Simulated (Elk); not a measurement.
## TiSe2: optical spectrum from first principles

Aim: the dielectric function of TiSe2, and the optical constants that follow from it. The cell comes from an older database entry, whose edges can differ from later determinations, mostly by under a per cent.

Method: DFT, LDA, all-electron APW+lo, Dirac cores, scalar-relativistic bands, independent-particle optical response without local fields, in Elk 11.2.3 (patched build).

**1. Starting point**

The structure is trigonal, space group P-3m1 (No. 164). The conventional cell has a = 3.536 Å, b = 3.536 Å, c = 6.004 Å, α = 90.00°, β = 90.00°, γ = 120.00°. Nearest to Se lie 3 Ti at 2.55 Å. Nearest to Ti lie 6 Se at 2.55 Å. Farther neighbours and most contacts between anions are not listed.

**2. Ground state**

The self-consistent density comes first; it also tells whether there is a gap, which decides the occupations and the need for a Drude term.

This step: DFT, LDA, all-electron APW+lo, Dirac cores, scalar-relativistic bands, ground state (Elk 11.2.3 (patched build)).

The input, elk.in:

```
tasks
  0
  120

xctype
  3

nempty
  9

lorbcnd
  .true.

rgkmax
  7.0

swidth
  0.0018375

maxscl
  100

epsengy
  1e-05

sppath
  './'

avec
  6.682071576697 0.000000000000 0.000000000000
  -3.341035788348 5.786843735325 0.000000000000
  0.000000000000 0.000000000000 11.345915652253

atoms
  2
  'Se.in'
  2
  0.666666666667 0.333333333333 0.744800000000   0.000 0.000 0.000
  0.333333333333 0.666666666667 0.255200000000   0.000 0.000 0.000
  'Ti.in'
  1
  0.000000000000 0.000000000000 0.000000000000   0.000 0.000 0.000

ngridk
  9 9 5
```

Command:

```
OMP_NUM_THREADS=4 elk
```

Numbers of over 12 decimals in the logs are rounded to 6 here.

The log of the run:

```text
┌─────────────────────────┐
│ Elk code version 11.2.3 │
└─────────────────────────┘

All units are atomic (Hartree, Bohr, etc.)

┌─────────────────────────────────────────────────┐
│ Ground-state run starting from atomic densities │
└─────────────────────────────────────────────────┘

Lattice vectors :
   6.682071577       0.000000000       0.000000000
  -3.341035788       5.786843735       0.000000000
   0.000000000       0.000000000       11.34591565

Reciprocal lattice vectors :
  0.9403049990      0.5428853443      -0.000000000
   0.000000000       1.085770689       0.000000000
   0.000000000      -0.000000000      0.5537838901

Unit cell volume      :    438.7250469
Brillouin zone volume :   0.5653887673

Muffin-tin inner radius fraction :   0.1000000000E-01

Nuclei treated as point charges

Species : 1 (Se)
 parameters loaded from : Se.in
 name : selenium
 nuclear charge    :   -34.00000000
 electronic charge :    34.00000000
 atomic mass :    143935.2749
 muffin-tin radius :    2.386801772
 number of radial points in muffin-tin :    497
 inner part over the whole radius :   0.9992284009E-02
 number on inner part of muffin-tin    :    352
 approximate nuclear radius :   0.7785908700E-04
 number of mesh points to nuclear radius :    172
 atomic positions (lattice), magnetic fields (Cartesian) :
  1 :  -0.33333333  0.33333333 -0.25520000    0.00000000  0.00000000  0.00000000
  2 :   0.33333333 -0.33333333  0.25520000    0.00000000  0.00000000  0.00000000

Species : 2 (Ti)
 parameters loaded from : Ti.in
 name : titanium
 nuclear charge    :   -22.00000000
 electronic charge :    22.00000000
 atomic mass :    87256.20317
 muffin-tin radius :    2.386801772
 number of radial points in muffin-tin :    497
 inner part over the whole radius :   0.9693585089E-02
 number on inner part of muffin-tin    :    349
 approximate nuclear radius :   0.6805665174E-04
 number of mesh points to nuclear radius :    163
 atomic positions (lattice), magnetic fields (Cartesian) :
  1 :   0.00000000  0.00000000  0.00000000    0.00000000  0.00000000  0.00000000

Total number of atoms per unit cell :    3
Total muffin-tin volume :    170.8672850
 ratio of muffin-tin to unit cell volume :   0.3894632555

Spin treatment :
 spin-unpolarised

Number of Bravais lattice symmetries :   24
Number of crystal symmetries         :   12
Crystal has inversion symmetry
Real symmetric eigensolver will be used

k-point grid :      9     9     5
k-point offset :    0.000000000       0.000000000       0.000000000
k-point set is reduced with full crystal symmetry group
Total number of k-points :       50

Muffin-tin radius times maximum |G+k| :    7.000000000
 using average radius
Maximum |G+k| for APW functions       :    2.932794873
Maximum (1/2)|G+k|²                   :    4.300642884
Maximum |G| for potential and density :    12.00000000
Constant for pseudocharge density :    7
 order of it for each species :   14  14
 order of it for pair densities of each species (exact exchange by exxq0 0: 14) :   10  10
Radial integration step length :    1

G-vector grid sizes :     27    27    45
Number of G-vectors :    12793

Maximum angular momentum used for
 APW functions            :    8
 outer part of muffin-tin :    6
 inner part of muffin-tin :    2

Total nuclear charge    :   -90.00000000
Total core charge       :    46.00000000
Total valence charge    :    44.00000000
Total excess charge     :    0.000000000
Total electronic charge :    90.00000000

Effective Wigner radius, rₛ :    1.051849900

Number of empty states         :     27
Total number of valence states :     50
Total number of core states    :     46

Conduction state local-orbitals added automatically
Third-order local-orbitals added for an l without core states : F
Total number of local-orbitals :    190

Exchange-correlation functional :      3     0     0
 Perdew-Wang/Ceperley-Alder, Phys. Rev. B 45, 13244 (1992)
 gradient requirement :    0
 local density approximation (LDA)

Smearing type :    3
 Fermi-Dirac
Smearing width :   0.1837500000E-02
Effective electronic temperature (K) :    580.2366081

Mixing type :    3
 Broyden mixing, J. Phys. A: Math. Gen. 17, L317 (1984)

Kohn-Sham potential initialised from atomic data

┌──────────────────────────────┐
│ Self-consistent loop started │
└──────────────────────────────┘

┌─────────────────┐
│ Loop number : 1 │
└─────────────────┘

Energies :
 Fermi                       :     0.85034235076170E-01
 sum of occupied eigenvalues :     -3317.6011229440
 electron kinetic            :      5825.8355607590
 core electron kinetic       :      5340.6413962462
 Coulomb                     :     -11322.789859460
 Coulomb potential           :     -8857.6151257117
 nuclear-nuclear             :     -722.44992122581
 electron-nuclear            :     -12358.613979891
 Hartree                     :      1758.2740416568
 Madelung                    :     -6893.9822966043
 xc potential                :     -285.82155799119
 exchange                    :     -201.94914477773
 correlation                 :     -7.954788
 electron entropic           :    -0.19560131708530E-03
 total energy                :     -5706.8584272317

Density of states at Fermi energy :    17.40282730
 (states/Hartree/unit cell)

Estimated indirect band gap :   0.2339583164E-02
 from k-point 37 to k-point 32
Estimated direct band gap   :   0.9129358550E-02
 at k-point 1

Charges :
 core                        :    46.00000000
 valence                     :    44.00000000
 interstitial                :    4.723754205
 muffin-tins (core leakage)
  species : 1 (Se)
   atom 1                    :    32.60539894     (  0.6026895552E-04)
   atom 2                    :    32.60539894     (  0.6026895552E-04)
  species : 2 (Ti)
   atom 1                    :    20.06544792     ( -0.3531440786E-05)
 total in muffin-tins        :    85.27624579
 total calculated charge     :    89.99910210
 total charge                :    90.00000000
 error                       :   0.8979036706E-03

┌─────────────────┐
│ Loop number : 2 │
└─────────────────┘

Energies :
 Fermi                       :     0.85771692312809E-01
 sum of occupied eigenvalues :     -3317.5271174780
 electron kinetic            :      5825.7206352390
 core electron kinetic       :      5340.5721447675
 Coulomb                     :     -11322.819910107
 Coulomb potential           :     -8857.6197207097
 nuclear-nuclear             :     -722.44992122581
 electron-nuclear            :     -12358.671812004
 Hartree                     :      1758.3018231228
 Madelung                    :     -6894.0100497519
 xc potential                :     -285.62803200727
 exchange                    :     -201.95258156896
 correlation                 :     -7.954904
 electron entropic           :    -0.20152198653002E-03
 total energy                :     -5707.0069621972

Density of states at Fermi energy :    17.99314513
 (states/Hartree/unit cell)

Estimated indirect band gap :   0.2901933118E-02
 from k-point 1 to k-point 32
Estimated direct band gap   :   0.9152703303E-02
 at k-point 1

Charges :
 core                        :    46.00000000
 valence                     :    44.00000000
 interstitial                :    4.723105899
 muffin-tins (core leakage)
  species : 1 (Se)
   atom 1                    :    32.59945991     (  0.6026736009E-04)
   atom 2                    :    32.59945991     (  0.6026736009E-04)
  species : 2 (Ti)
   atom 1                    :    20.07797428     ( -0.3531442189E-05)
 total in muffin-tins        :    85.27689410
 total calculated charge     :    89.99910280
 total charge                :    90.00000000
 error                       :   0.8971963140E-03

RMS change in Kohn-Sham potential (target) :   0.1018411644     (  0.1000000000E-05)
Absolute change in total energy (target)   :   0.1485349655     (  0.1000000000E-04)

[... 14 loops left out ...]

┌──────────────────┐
│ Loop number : 17 │
└──────────────────┘

Energies :
 Fermi                       :     0.189604
 sum of occupied eigenvalues :     -3308.4411135571
 electron kinetic            :      5827.9369839787
 core electron kinetic       :      5340.9315362318
 Coulomb                     :     -11324.211353269
 Coulomb potential           :     -8858.2143912837
 nuclear-nuclear             :     -722.44992122581
 electron-nuclear            :     -12360.926511360
 Hartree                     :      1759.1650793167
 Madelung                    :     -6895.1041576270
 xc potential                :     -278.16370625219
 exchange                    :     -202.06756917059
 correlation                 :     -7.957987
 electron entropic           :    -0.23890172285048E-03
 total energy                :     -5706.3001645918

Density of states at Fermi energy :    21.30785126
 (states/Hartree/unit cell)

Estimated indirect band gap :   0.1936974490E-02
 from k-point 36 to k-point 18
Estimated direct band gap   :   0.1420035189E-01
 at k-point 2

Charges :
 core                        :    46.00000000
 valence                     :    44.00000000
 interstitial                :    4.721160804
 muffin-tins (core leakage)
  species : 1 (Se)
   atom 1                    :    32.48457269     (  0.5900195169E-04)
   atom 2                    :    32.48457269     (  0.5900195169E-04)
  species : 2 (Ti)
   atom 1                    :    20.30969381     ( -0.3531467579E-05)
 total in muffin-tins        :    85.27883920
 total calculated charge     :    89.99915842
 total charge                :    90.00000000
 error                       :   0.8415809982E-03

RMS change in Kohn-Sham potential (target) :   0.1098595861E-07 (  0.1000000000E-05)
Absolute change in total energy (target)   :   0.6573367500E-05 (  0.1000000000E-04)

Convergence targets achieved

┌──────────────────┐
│ Loop number : 18 │
└──────────────────┘

Energies :
 Fermi                       :     0.189604
 sum of occupied eigenvalues :     -3308.4411138821
 electron kinetic            :      5827.9369835629
 core electron kinetic       :      5340.9315359128
 Coulomb                     :     -11324.211353110
 Coulomb potential           :     -8858.2143912634
 nuclear-nuclear             :     -722.44992122581
 electron-nuclear            :     -12360.926511114
 Hartree                     :      1759.1650792300
 Madelung                    :     -6895.1041574784
 xc potential                :     -278.16370618157
 exchange                    :     -202.06756916136
 correlation                 :     -7.957987
 electron entropic           :    -0.23890172138204E-03
 total energy                :     -5706.3001648395

Density of states at Fermi energy :    21.30785119
 (states/Hartree/unit cell)

Estimated indirect band gap :   0.1936974100E-02
 from k-point 36 to k-point 18
Estimated direct band gap   :   0.1420035052E-01
 at k-point 2

Charges :
 core                        :    46.00000000
 valence                     :    44.00000000
 interstitial                :    4.721160805
 muffin-tins (core leakage)
  species : 1 (Se)
   atom 1                    :    32.48457271     (  0.5900195007E-04)
   atom 2                    :    32.48457271     (  0.5900195007E-04)
  species : 2 (Ti)
   atom 1                    :    20.30969377     ( -0.3531467421E-05)
 total in muffin-tins        :    85.27883920
 total calculated charge     :    89.99915842
 total charge                :    90.00000000
 error                       :   0.8415809975E-03

┌──────────────────────────────┐
│ Self-consistent loop stopped │
└──────────────────────────────┘

Wrote STATE.OUT
```

Elapsed: 15 s, on 4 threads of Arm Neoverse V1, shared host; peak memory 0.12 GiB; 55 s of CPU time.

Numbers from this step:

| Property | Result |
| --- | --- |
| total energy | -5706 Ha |
| Fermi energy | 5.159 eV |
| DOS at the Fermi level | 0.7830 states/eV/cell |

There are states at the Fermi level within the smearing, so the occupations stay smeared and the carriers get a Drude term.

**3. Independent particles**

With the density converged, the vertical transitions are summed over the zone.

This step: DFT, LDA, all-electron APW+lo, Dirac cores, scalar-relativistic bands, independent-particle optical response without local fields (Elk 11.2.3 (patched build)).

elk.in, as its differences from that of step 2:

```diff
@@ -1,4 +1,10 @@
 tasks
-  0
-  120
+  121
+
+optcomp
+  1 1
+  3 3
+
+intraband
+  .true.
 
@@ -17,9 +23,7 @@
 swidth
-  0.0018375
+  0.0055124
 
-maxscl
-  100
-
-epsengy
-  1e-05
+wplot
+  400 100 0
+  0.0 0.58799
```

Command:

```
OMP_NUM_THREADS=4 elk
```

The log of the run:

```text
┌─────────────────────────────────┐
│ Elk code version 11.2.3 started │
└─────────────────────────────────┘

┌────────────────────┐
│ Current task : 121 │
└────────────────────┘
Info(checkmt): changed muffin-tin radius of species 1 (Se) from   2.4000 to   2.3868
Info(checkmt): changed muffin-tin radius of species 2 (Ti) from   2.4000 to   2.3868

Info(dielectric):
 dielectric tensor written to EPSILON_ij.OUT
 optical conductivity written to SIGMA_ij.OUT
 plasma frequency written to PLASMA_ij.OUT
 for components
  i = 1, j = 1
  i = 3, j = 3

┌──────────────────┐
│ Elk code stopped │
└──────────────────┘
```

Run time: 1.8 s. Hardware: 4 threads; peak memory 0.04 GiB; 7.2 s of CPU time.

Read-outs, printed or worked out from the files:

```
Drude plasma energy, first axis : 2.160 eV
```

The Im ε has structure finer than the step of the table below, so its rows give means over 0.5 eV, whole bins alone (the curve runs from 0.32 to 16.0 eV). Peaks (eV: height): E ∥ x 0.96: 40.8; E ∥ z 0.72: 9.04, 1.72: 9.11, 3.56: 13.3, 8.08: 6.67.

Sum at mesh points, not converged in k. Im ε against photon energy; means over each step:

| photon energy (eV) | E ∥ x | E ∥ z |
| --- | --- | --- |
| 1.0 | 36.6 | 7.20 |
| 1.5 | 23.6 | 7.69 |
| 2.0 | 8.70 | 5.71 |
| 2.5 | 9.83 | 6.93 |
| 3.0 | 9.62 | 8.29 |
| 3.5 | 10.7 | 12.3 |
| 4.0 | 10.2 | 11.5 |
| 4.5 | 9.01 | 10.2 |
| 5.0 | 6.83 | 7.60 |
| 5.5 | 5.21 | 6.30 |
| 6.0 | 3.83 | 5.36 |
| 6.5 | 2.50 | 3.98 |
| 7.0 | 2.58 | 4.11 |
| 7.5 | 2.87 | 4.76 |
| 8.0 | 4.28 | 6.18 |
| 8.5 | 5.02 | 5.65 |
| 9.0 | 4.68 | 5.20 |
| 9.5 | 4.52 | 3.79 |
| 10.0 | 4.38 | 3.38 |
| 10.5 | 3.39 | 3.78 |
| 11.0 | 3.22 | 3.49 |
| 11.5 | 2.71 | 2.85 |
| 12.0 | 2.30 | 2.42 |
| 12.5 | 2.23 | 2.14 |
| 13.0 | 2.04 | 2.16 |
| 13.5 | 1.59 | 1.53 |
| 14.0 | 1.65 | 1.44 |
| 14.5 | 1.26 | 1.03 |
| 15.0 | 0.982 | 0.784 |
| 15.5 | 0.863 | 0.693 |

Values under 1 per cm are given as 1; sum at mesh points, not converged in k. The absorption coefficient by photon energy:

| photon energy (eV) | E ∥ x (1/cm) | E ∥ z (1/cm) |
| --- | --- | --- |
| 0.480 | 67954 | 36080 |
| 1.000 | 3.8e5 | 1.0e5 |
| 1.480 | 6.3e5 | 1.6e5 |
| 2.000 | 3.7e5 | 1.6e5 |
| 2.480 | 4.9e5 | 2.9e5 |
| 3.000 | 5.3e5 | 3.5e5 |
| 3.480 | 7.1e5 | 6.5e5 |
| 4.000 | 8.6e5 | 8.5e5 |
| 4.480 | 1.0e6 | 9.9e5 |
| 5.000 | 1.1e6 | 9.6e5 |
| 5.480 | 1.0e6 | 1.0e6 |
| 6.000 | 1.1e6 | 1.0e6 |
| 6.480 | 8.1e5 | 9.4e5 |
| 7.000 | 6.7e5 | 8.1e5 |
| 7.480 | 6.8e5 | 9.1e5 |
| 8.000 | 9.0e5 | 1.3e6 |
| 8.480 | 1.2e6 | 1.4e6 |
| 9.000 | 1.3e6 | 1.6e6 |
| 9.480 | 1.3e6 | 1.6e6 |
| 10.000 | 1.7e6 | 1.5e6 |
| 10.480 | 1.7e6 | 1.7e6 |
| 11.000 | 1.7e6 | 1.7e6 |
| 11.480 | 1.7e6 | 1.7e6 |
| 12.000 | 1.6e6 | 1.8e6 |
| 12.480 | 1.7e6 | 1.7e6 |
| 13.000 | 1.7e6 | 1.8e6 |
| 13.480 | 1.6e6 | 1.8e6 |
| 14.000 | 1.7e6 | 1.8e6 |
| 14.480 | 1.7e6 | 1.7e6 |
| 15.000 | 1.6e6 | 1.6e6 |
| 15.480 | 1.6e6 | 1.4e6 |

The loss function −Im 1/ε at q → 0 has structure finer than the step of the table below, so its rows give means over 0.5 eV, whole bins alone (the curve runs from 0.32 to 16.0 eV). Peaks (eV: height): E ∥ x 6.68: 0.442; E ∥ z 6.68: 0.288.

Sum at mesh points, not converged in k. Loss function −Im 1/ε at q → 0 against energy loss; means over each step:

| energy loss (eV) | E ∥ x | E ∥ z |
| --- | --- | --- |
| 1.0 | 0.0217 | 0.0416 |
| 1.5 | 0.0429 | 0.0443 |
| 2.0 | 0.106 | 0.0559 |
| 2.5 | 0.0898 | 0.0473 |
| 3.0 | 0.0883 | 0.0481 |
| 3.5 | 0.0868 | 0.0568 |
| 4.0 | 0.0963 | 0.0808 |
| 4.5 | 0.109 | 0.0963 |
| 5.0 | 0.137 | 0.132 |
| 5.5 | 0.175 | 0.159 |
| 6.0 | 0.227 | 0.187 |
| 6.5 | 0.386 | 0.251 |
| 7.0 | 0.343 | 0.207 |
| 7.5 | 0.262 | 0.181 |
| 8.0 | 0.179 | 0.153 |
| 8.5 | 0.191 | 0.177 |
| 9.0 | 0.214 | 0.186 |
| 9.5 | 0.222 | 0.235 |
| 10.0 | 0.217 | 0.285 |
| 10.5 | 0.262 | 0.253 |
| 11.0 | 0.277 | 0.256 |
| 11.5 | 0.307 | 0.282 |
| 12.0 | 0.353 | 0.299 |
| 12.5 | 0.363 | 0.366 |
| 13.0 | 0.369 | 0.334 |
| 13.5 | 0.437 | 0.363 |
| 14.0 | 0.438 | 0.400 |
| 14.5 | 0.434 | 0.411 |
| 15.0 | 0.536 | 0.539 |
| 15.5 | 0.602 | 0.697 |

The reflectivity at normal incidence has structure finer than the step of the table below, so its rows give means over 0.5 eV, whole bins alone (the curve runs from 0.32 to 16.0 eV). Peaks (eV: height): E ∥ x 1.48: 64.2, 4.84: 44.1, 10.44: 37.6, 13.24: 41.8; E ∥ z 0.68: 37.9, 4.60: 42.6, 9.40: 42.8, 11.32: 40.2, 12.04: 41.8, 13.32: 46.4, 14.76: 50.9.

Sum at mesh points, not converged in k. Reflectivity at normal incidence against photon energy; means over each step:

| photon energy (eV) | E ∥ x (%) | E ∥ z (%) |
| --- | --- | --- |
| 1.0 | 59.6 | 34.1 |
| 1.5 | 61.3 | 34.6 |
| 2.0 | 39.5 | 29.6 |
| 2.5 | 36.8 | 32.8 |
| 3.0 | 36.0 | 34.8 |
| 3.5 | 39.2 | 40.2 |
| 4.0 | 40.8 | 40.3 |
| 4.5 | 43.1 | 40.9 |
| 5.0 | 43.0 | 37.7 |
| 5.5 | 40.0 | 35.1 |
| 6.0 | 38.9 | 32.3 |
| 6.5 | 26.2 | 26.6 |
| 7.0 | 15.9 | 21.4 |
| 7.5 | 15.6 | 24.0 |
| 8.0 | 21.5 | 30.7 |
| 8.5 | 27.3 | 33.9 |
| 9.0 | 29.3 | 36.0 |
| 9.5 | 29.2 | 37.8 |
| 10.0 | 35.1 | 30.5 |
| 10.5 | 36.0 | 32.2 |
| 11.0 | 34.5 | 35.5 |
| 11.5 | 35.9 | 38.0 |
| 12.0 | 35.4 | 40.3 |
| 12.5 | 35.2 | 36.1 |
| 13.0 | 37.0 | 39.0 |
| 13.5 | 38.0 | 44.8 |
| 14.0 | 37.0 | 43.2 |
| 14.5 | 44.0 | 49.7 |
| 15.0 | 43.9 | 48.8 |
| 15.5 | 43.9 | 45.6 |

From ε follow the optical constants at some laser and lamp lines:

| wavelength (nm) | n x | k x | R (%) x | 1/α x | n z | k z | R (%) z | 1/α z |
| --- | --- | --- | --- | --- | --- | --- | --- | --- |
| 1064 | 4.72 | 3.786 | 59.9 | 22 nm | 3.47 | 1.000 | 33.8 | 85 nm |
| 800 | 2.52 | 3.871 | 63.2 | 16 nm | 3.53 | 1.172 | 35.6 | 54 nm |
| 532 | 2.79 | 1.859 | 37.4 | 23 nm | 3.40 | 0.936 | 32.8 | 45 nm |
| 450 | 2.66 | 1.744 | 35.3 | 21 nm | 3.31 | 1.098 | 33.1 | 33 nm |
| 405 | 2.73 | 1.779 | 36.1 | 18 nm | 3.47 | 1.221 | 35.4 | 26 nm |
| 308 | 2.45 | 2.145 | 40.6 | 11 nm | 2.73 | 2.106 | 40.5 | 12 nm |
| 193 | 0.99 | 1.299 | 29.8 | 12 nm | 1.43 | 1.494 | 29.7 | 10 nm |

A polished face would reflect 33 % of daylight and look grey (CIE x = 0.304, y = 0.328 under D65).

**4. Summary of results**

| Quantity | Value |
| --- | --- |
| Drude plasma energy, first axis | 2.16 eV |

What this shows: At this level (LDA, independent particles) TiSe2 is a metal with a Drude plasma energy of 2.2 eV along x and 1.3 eV along z. The mesh is too coarse to trust the carriers' weight, the reflectivity or the colour to better than tens of per cent. Along x the bare Drude plasma energy is 2.2 eV; Re ε first rises through zero at 0.32 eV, far lower, because interband transitions screen the carriers. Im ε is 21 there, so the loss peak at that energy is weak. A polished face would reflect 33 % of daylight and look grey (CIE x = 0.304, y = 0.328 under D65). The carriers' damping of 0.15 eV is typed, not computed; at 0.8 eV the carriers give 4 % of Im ε along the first axis; the rest comes from the sum over bands, which at low energy also holds close bands and the noise of the mesh. The run has no spin polarisation; magnetic order or correlation, untested here, could change the spectrum. The sum runs over mesh points 0.23 Å⁻¹ apart with no interpolation, so peaks are partly noise of the mesh, and the Drude plasma energy, a sum over the Fermi surface, isn't converged.

[Machine, clock and banner lines and Python warnings are left out of the logs.]

[Logs are printed without paths, hosts, clocks, repeated set-up lines and the standing remarks that a program may print on its own settings, such as how far it seeks lower states.]

[Hosts, paths, dates, database ids (printed as entryN), source tags and the programs' standing remarks are cut or masked in the printed files.]
